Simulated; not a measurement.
Records of electronic-structure calculations.

## Relaxing ThTi2O6 (C2/m) (72 atoms)

The cell holds 72 atoms: 8 Th, 16 Ti and 48 O. Cell: a = 9.822 Å, b = 7.648 Å, c = 14.072 Å, α = 90.0°, β = 118.8°, γ = 90.0°. It derives from ThTi2O6 (C2/m), repeated 1×2×2. ThTi2O6, space group C2/m, structure from the Crystallography Open Database, 1 x 2 x 2 conventional cells; every coordinate displaced by a Gaussian of 0.02 A; then relaxed.

```yaml
method: Kohn-Sham DFT, PBE, norm-conserving pseudopotentials, plane waves
program: unnamed code
settings_of_one_run: cutoff 1142.88 eV, 1×1×1 k-mesh, fixed occupations, threads 8, repeats 1×1×1, PAW set nc
cost: 3 runs, 2.1 min in all on 8 threads of Intel Xeon at 2.60GHz (Ice Lake), shared host (the runs of this entry)
notes: One k-point samples the zone, so gaps and level spacings can miss the band edges. No spin–orbit coupling is included, so levels derived from the heavy atoms are approximate.
energy_change_in_the_relaxation: -59.34 meV/atom
r_m_s_displacement: 0.101 Å
largest_displacement: 0.248 Å
free_energy_per_atom: -1185.3065 eV/atom
density: 6.08 g/cm³
pressure: 2.43 GPa
r_m_s_force_component: 0.00497 eV/Å
spacing_of_highest_filled_and_lowest_empty_level: 3.133 eV
wall_time_of_the_3_dft_runs: 2.1 min
```

Relaxation lowers the energy by 59.3 meV/atom and moves atoms by 0.10 Å r.m.s.; the r.m.s. force component goes from 0.94 to 0.0050 eV/Å. By the final cutoffs no bond was broken or made. From the first step to the last the energy fell by 4.272 eV, and the largest move was 0.25 Å (O9).

[Logs are printed without paths, hosts, clocks, repeated set-up lines and the standing remarks that a program may print on its own settings, such as how far it seeks lower states.]

[Hosts, paths, dates, database ids (printed as entryN), source tags and the programs' standing remarks are cut or masked in the printed files.]
